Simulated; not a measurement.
# Formation energy and levels of the vacancy V_Al in Al2O3 (R-3c), part 2 of 3

Charge states of V_Al in Al2O3 (R-3c), set against the band edges. Model: a cell of 80 host atoms with 1 Al taken out.

Place-levels on PBEsol runs: charge-transition levels and formation energies with image-charge correction and potential alignment at the atomic sites; PAW set soft_1.

So far: The starting structure; Charge states.

### Step 3. place-levels, PBEsol

A charged cell interacts with its images and the background, and its potential has another zero than the host's. place-levels removes the first by a point-charge model, screened by the static dielectric constant since the ions have relaxed around the charge, and the second by comparing potentials at atoms far from the defect.

The host is a run of the defect-free crystal in the same cutoffs, grids and k-points, so that basis and sampling errors cancel in part in the differences. The host is run in a cell of 10 atoms on a matching mesh. Its band edges are searched through the zone by a band path, so the gap is smaller than, or equal to, that on the mesh. Chemical potentials are energies per atom of Al (fcc), run with the same functional and cutoff.

Contents of levels.point.yaml:

```yaml
host:
  run: host.point.run
states: [qm3.point.run, qm2_M1.point.run, qm1.point.run, qm1_M2.point.run, q0_M1.point.run, q0_M3.point.run, qp1.point.run, qp1_M2.point.run]
geometry_from:
  qm3.point.run: qm3.relax.run
  qm2_M1.point.run: qm2_M1.relax.run
  qm1.point.run: qm1.relax.run
  qm1_M2.point.run: qm1_M2.relax.run
  q0_M1.point.run: q0_M1.relax.run
  q0_M3.point.run: q0_M3.relax.run
  qp1.point.run: qp1.relax_smeared.run
  qp1_M2.point.run: qp1_M2.relax.run
  host.point.run: host.relax.run
chemical_potentials:
  Al:
    energy: -524.554572
    dataset: <sha256 of the dataset>
epsilon: [3.29, 3.29, 3.26]
static_epsilon: [9.66, 9.66, 11.75]
vertical:
  - { from: qm3.point.run, to: qm3.point_neutral.run }
  - { from: qm1.point.run, to: qm1.point_neutral.run }
  - { from: qm1_M2.point.run, to: qm1_M2.point_neutral.run }
  - { from: qp1.point.run, to: qp1.point_neutral.run }
  - { from: qp1_M2.point.run, to: qp1_M2.point_neutral.run }
```

The run is started by

```bash
$ dft place-levels levels.point.yaml -- --threads 4 --pin off --max-ram 7536MiB
```

Log:

```text
[... repeated set-up lines and file paths are left out, and long positions are rounded to six places ...]
(+1/0) 0.000 eV above the valence edge (-0.033 eV without the band-filling correction), 6.038 eV under the conduction edge
(0/-1) 0.568 eV above the valence edge, 5.470 eV under the conduction edge
(-1/-2) 1.164 eV above the valence edge, 4.874 eV under the conduction edge
(-2/-3) 1.795 eV above the valence edge, 4.243 eV under the conduction edge
formation energy of charge +1: +12.385 eV with the Fermi level at the valence edge
formation energy of charge 0: +12.385 eV with the Fermi level at the valence edge
formation energy of charge -1: +12.953 eV with the Fermi level at the valence edge
formation energy of charge -2: +14.117 eV with the Fermi level at the valence edge
formation energy of charge -3: +15.912 eV with the Fermi level at the valence edge
vertical -3 to 0: no energy, since no alignment is typed
  the change from vertical[0].from (qm3.point.run) to vertical[0].to (qm3.point_neutral.run): by its potential at epsilon [3.29, 3.29, 3.26] it stands at 0.450 0.458 0.448, with an rms radius of about 3.9 Å (2.3 2.3 2.2 Å across the planes of the cell's [...]
vertical -1 to 0: no energy, since no alignment is typed
  the change from vertical[1].from (qm1.point.run) to vertical[1].to (qm1.point_neutral.run): by its potential at epsilon [3.29, 3.29, 3.26] it stands at 0.439 0.430 0.412, with an rms radius of about 3.6 Å (2.2 1.9 2.1 Å across the planes of the cell's [...]
vertical -1 to 0: no energy, since no alignment is typed
  the change from vertical[2].from (qm1_M2.point.run) to vertical[2].to (qm1_M2.point_neutral.run): by its spins about the atoms it stands at 0.350 0.348 0.350, with an rms radius of about 2.8 Å (1.6 1.6 1.6 Å across the planes of the cell's vectors); [...]
vertical +1 to 0: no energy, since no alignment is typed
  the change from vertical[3].from (qp1.point.run) to vertical[3].to (qp1.point_neutral.run): by its potential at epsilon [3.29, 3.29, 3.26] it stands at 0.223 0.232 0.226, with an rms radius of about 6.2 Å (3.6 3.6 3.5 Å across the planes of the cell's [...]
vertical +1 to 0: no energy, since no alignment is typed
  the change from vertical[4].from (qp1_M2.point.run) to vertical[4].to (qp1_M2.point_neutral.run): by its potential at epsilon [3.29, 3.29, 3.26] it stands at 0.420 0.347 0.467, with an rms radius of about 3.8 Å (2.1 2.4 2.1 Å across the planes of the cell's [...]
  edges by pbesol, gap 6.038 eV; the host is sampled to repeats of 19.09 Å
  the defect's cells are sampled to repeats of 19.09 Å, like sampling
  charge +1: -43301.6960 eV with its correction of -0.172 eV, at epsilon [9.66, 9.66, 11.75], aligned at sites: -0.4009 eV, mean over 29 atomic sites at or beyond 4.77 Å from the defect at [0.4260, 0.4260, 0.4260], with +0.000000 for the charge's moments and [...]
  states[7] (qp1_M2.point.run): levels filled in part (TS 0.005 eV): its energy is of no whole electron's
  charge 0: +0.000 eV for its dipole among its images, +0.000 omitted
  states[5] (q0_M3.point.run): levels filled in part (TS 0.006 eV): its energy is of no whole electron's
  charge -1: -43286.1509 eV with its correction of +0.555 eV, at epsilon [9.66, 9.66, 11.75], aligned at sites: -0.3259 eV, mean over 29 atomic sites at or beyond 4.77 Å from the defect at [0.4260, 0.4260, 0.4260], with +0.000000 for the charge's moments and [...]
  charge -2: -43277.4816 eV with its correction of +1.505 eV, at epsilon [9.66, 9.66, 11.75], aligned at sites: -0.2947 eV, mean over 29 atomic sites at or beyond 4.77 Å from the defect at [0.4260, 0.4260, 0.4260], with +0.000000 for the charge's moments and [...]
  states[1] (qm2_M1.point.run): levels filled in part (TS 0.005 eV): its energy is of no whole electron's
  charge -3: -43268.1810 eV with its correction of +2.864 eV, at epsilon [9.66, 9.66, 11.75], aligned at sites: -0.2682 eV, mean over 29 atomic sites at or beyond 4.77 Å from the defect at [0.4260, 0.4260, 0.4260], with +0.000000 for the charge's moments and [...]
  charge +1: states[6] (qp1.point.run) stands 0.332 eV higher, with a moment of 0.00 μB against 2.00
  states[6] (qp1.point.run): levels filled in part (TS 0.013 eV): its energy is of no whole electron's
  charge 0: states[4] (q0_M1.point.run) stands 0.059 eV higher, with a moment of 1.00 μB against 3.00
  states[4] (q0_M1.point.run): levels filled in part (TS 0.003 eV): its energy is of no whole electron's
  charge -1: states[2] (qm1.point.run) stands 0.196 eV higher, with a moment of 0.00 μB against 2.00
  states[2] (qm1.point.run): levels filled in part (TS 0.008 eV): its energy is of no whole electron's
  of states[7] (qp1_M2.point.run): it parts from the run at its places by a charge that spreads by about 2.4 Å along one vector (1.4 Å or more is wide), by its potential at epsilon [3.29, 3.29, 3.26], taken for that of held ions (one typed too small widens [...]
  of states[5] (q0_M3.point.run): its displacements don't fall off away from the defect: farther atoms stand 0.014 Å off the host's places. [...]
  of states[3] (qm1_M2.point.run): it parts from the run at its places by a charge that spreads by about 1.6 Å along one vector (1.4 Å or more is wide), by the spins about the atoms, where the cell does not tell a trapped carrier from a band state. [...]
  of states[1] (qm2_M1.point.run): how wide its charge is, is not read beside other atoms or cores, and a band state would take no correction. [...]
  of states[0] (qm3.point.run): it parts from the run at its places by a charge that spreads by about 2.3 Å along one vector (1.4 Å or more is wide), by its potential at epsilon [3.29, 3.29, 3.26], taken for that of held ions (one typed too small widens it), [...]
  of states[6] (qp1.point.run): it parts from the run at its places by a charge that spreads by about 3.6 Å along one vector (1.4 Å or more is wide), by its potential at epsilon [3.29, 3.29, 3.26], taken for that of held ions (one typed too small widens it), [...]
  of states[2] (qm1.point.run): it parts from the run at its places by a charge that spreads by about 2.2 Å along one vector (1.4 Å or more is wide), by its potential at epsilon [3.29, 3.29, 3.26], taken for that of held ions (one typed too small widens it), [...]
  of vertical[0].from (qm3.point.run): it parts from the run at its places by a charge that spreads by about 2.3 Å along one vector (1.4 Å or more is wide), by its potential at epsilon [3.29, 3.29, 3.26], taken for that of held ions (one typed too small [...]
  vertical[0].to (qm3.point_neutral.run): levels filled in part (TS 0.013 eV): its energy is of no whole electron's
  of vertical[0].to (qm3.point_neutral.run): its moments are held at its close (magnetization.spin_locking), by a field of 0.032 eV a Bohr magneton, and its energy and levels are of the state that this holds: a run that lets them go can end lower
  vertical[1].from (qm1.point.run): levels filled in part (TS 0.008 eV): its energy is of no whole electron's
  of vertical[1].from (qm1.point.run): it parts from the run at its places by a charge that spreads by about 2.2 Å along one vector (1.4 Å or more is wide), by its potential at epsilon [3.29, 3.29, 3.26], taken for that of held ions (one typed too small [...]
  vertical[1].to (qm1.point_neutral.run): levels filled in part (TS 0.009 eV): its energy is of no whole electron's
  of vertical[1].to (qm1.point_neutral.run): its moments are held at its close (magnetization.spin_locking), by a field of 0.048 eV a Bohr magneton, and its energy and levels are of the state that this holds: a run that lets them go can end lower
  of vertical[2].from (qm1_M2.point.run): it parts from the run at its places by a charge that spreads by about 1.6 Å along one vector (1.4 Å or more is wide), by the spins about the atoms, where the cell does not tell a trapped carrier from a band state. [...]
  vertical[2].to (qm1_M2.point_neutral.run): levels filled in part (TS 0.009 eV): its energy is of no whole electron's
  of vertical[2].to (qm1_M2.point_neutral.run): it set out from the moments of a save, which an earlier run chose (saved_moments_taken)
  vertical[3].from (qp1.point.run): levels filled in part (TS 0.013 eV): its energy is of no whole electron's
  of vertical[3].from (qp1.point.run): its displacements don't fall off away from the defect: farther atoms stand 0.017 Å off the host's places. [...]
  vertical[3].to (qp1.point_neutral.run): levels filled in part (TS 0.007 eV): its energy is of no whole electron's
  of vertical[3].to (qp1.point_neutral.run): its displacements don't fall off away from the defect: farther atoms stand 0.017 Å off the host's places. [...]
  vertical[4].from (qp1_M2.point.run): levels filled in part (TS 0.005 eV): its energy is of no whole electron's
  of vertical[4].from (qp1_M2.point.run): its displacements don't fall off away from the defect: farther atoms stand 0.016 Å off the host's places. [...]
  vertical[4].to (qp1_M2.point_neutral.run): levels filled in part (TS 0.003 eV): its energy is of no whole electron's
  of vertical[4].to (qp1_M2.point_neutral.run): its displacements don't fall off away from the defect: farther atoms stand 0.016 Å off the host's places. [...]
```

The job ended after 1.6 s (4 threads of Intel Xeon Platinum 8259CL at 2.50GHz (Skylake/Cascade Lake), shared host).

Under PBEsol the gap is 6.04 eV, (+1/0) 0.00 (with band filling), (0/−1) 0.57, (−1/−2) 1.16, (−2/−3) 1.80 eV.

Levels between the charges placed, in eV above the valence top:

```
        gap (eV)  (+1/0)  (0/−1)  (−1/−2)  (−2/−3)
PBEsol      6.04    0.00    0.57     1.16     1.80
```

Corrections by state:

```
charge  moment (μB)  image terms and alignment (eV)  band filling (eV)                                ε used  over the lowest of its charge, as the program ranks them, band filling apart (eV)
    +1          2.0                          -0.172             -0.033  principal values (9.66, 9.66, 11.75)                                                                              0.000
     0          3.0                           0.000                  -                                     -                                                                              0.000
    −1          2.0                           0.555                  -  principal values (9.66, 9.66, 11.75)                                                                              0.000
    −2          1.0                           1.505                  -  principal values (9.66, 9.66, 11.75)                                                                              0.000
    −3          0.0                           2.864                  -  principal values (9.66, 9.66, 11.75)                                                                              0.000
    +1          0.0                          -0.206                  -  principal values (9.66, 9.66, 11.75)                                                                              0.332
     0          1.0                           0.000                  -                                     -                                                                              0.059
    −1          0.0                           0.560                  -  principal values (9.66, 9.66, 11.75)                                                                              0.196
```

The charged structures listed were also run neutral, and place-levels reads from each pair, by the potential or the spins, how wide the charge is by which they differ; that can be the carrier of either run.

```
charge  rms radius (Å)  spread where it is widest against the cell (Å)  wide from (Å)  reading
    +1             3.8                                            2.37           1.36     wide
    −1             2.8                                            1.62           1.36     wide
    −3             3.9                                            2.32           1.36     wide
```

The neutral runs of these pairs need not share the spin of the lowest neutral state, and very wide values only mean spread over the cell.

From the program's caveats on the states, each cut to its opening words:

- charge +1 (2 μB): it parts from the run at its places by a charge that spreads by about 2.4 Å along one vector (1.4 Å or more is wide), by its potential at epsilon [3.29, 3.29, [...]
- charge +1 (2 μB): a band-filling correction moves a carrier to the host's band edge, which changes its energy by -0.033 eV
- charge +1 (2 μB): its displacements don't fall off away from the defect: farther atoms stand 0.016 Å off the host's places
- charge +1 (2 μB): its moments are held at its close (magnetization.spin_locking), by a field of 0.050 eV a Bohr magneton, and its energy and levels are of the state that this [...]
- charge 0 (3 μB): its displacements don't fall off away from the defect: farther atoms stand 0.014 Å off the host's places
- charge −1 (2 μB): it parts from the run at its places by a charge that spreads by about 1.6 Å along one vector (1.4 Å or more is wide), by the spins about the atoms, where the [...]
- charge −2 (1 μB): how wide its charge is, is not read beside other atoms or cores, and a band state would take no correction
- charge −3: it parts from the run at its places by a charge that spreads by about 2.3 Å along one vector (1.4 Å or more is wide), by its potential at epsilon [3.29, 3.29, [...]
- charge +1: it parts from the run at its places by a charge that spreads by about 3.6 Å along one vector (1.4 Å or more is wide), by its potential at epsilon [3.29, 3.29, [...]
- charge +1: its displacements don't fall off away from the defect: farther atoms stand 0.017 Å off the host's places
- charge −1: it parts from the run at its places by a charge that spreads by about 2.2 Å along one vector (1.4 Å or more is wide), by its potential at epsilon [3.29, 3.29, [...]

The host's formation energy from the elements is -3.093 eV per atom; it sets how far the chemical potentials can move.

Limit set by the element alone; other compounds of these elements are not counted. Chemical potentials from the elements' reference states: Al 0.00 eV, O -5.15 eV. Formation energy by charge state (Al-rich; gap 6.04 eV):

```
charge  at valence top (eV)  at conduction bottom (eV)  correction included (eV)
    +1                12.38                      18.42                     -0.21
     0                12.38                      12.38                      0.00
    −1                12.95                       6.91                      0.55
    −2                14.12                       2.04                      1.50
    −3                15.91                      -2.20                      2.86
```

```tsv
Fermi level (eV)	lowest formation energy (eV)
0.00	12.38
0.55	12.38
1.10	11.86
1.65	10.83
2.19	9.33
2.74	7.68
3.30	6.02
3.84	4.38
4.39	2.73
4.94	1.09
5.49	-0.56
6.04	-2.20
```

Limit set by the element alone; other compounds of these elements are not counted. Chemical potentials from the elements' reference states: O 0.00 eV, Al -7.73 eV. Formation energies (O-rich), with the Fermi level at the valence top and at the conduction bottom (gap 6.04 eV):

```
charge  at valence top (eV)  at conduction bottom (eV)  correction included (eV)
    +1                 4.65                      10.69                     -0.21
     0                 4.65                       4.65                      0.00
    −1                 5.22                      -0.82                      0.55
    −2                 6.38                      -5.69                      1.50
    −3                 8.18                      -9.94                      2.86
```

(Fermi level (eV), lowest formation energy (eV)): (0.00, 4.65), (0.55, 4.65), (1.10, 4.12), (1.65, 3.09), (2.19, 1.60), (2.74, -0.05), (3.30, -1.71), (3.84, -3.35), (4.39, -5.00), (4.94, -6.64), (5.49, -8.29), (6.04, -9.94)

(Part 2 of 3 ends here.)

[Logs are printed without paths, hosts, clocks, repeated set-up lines and the standing remarks that a program may print on its own settings, such as how far it seeks lower states.]

[Hosts, paths, dates, database ids (printed as entryN), source tags and the programs' standing remarks are cut or masked in the printed files.]

[Where a table of states has a column of steps, it counts the stored structures, which are thinned; the runs took as many ionic steps or more.]

[A defect's name tells the site on which it was built; relaxed atoms can leave that site.]

[For some hosts the program warned that the k-mesh of the response run may be too coarse for force constants and the static dielectric constant; such warnings are not shown here.]
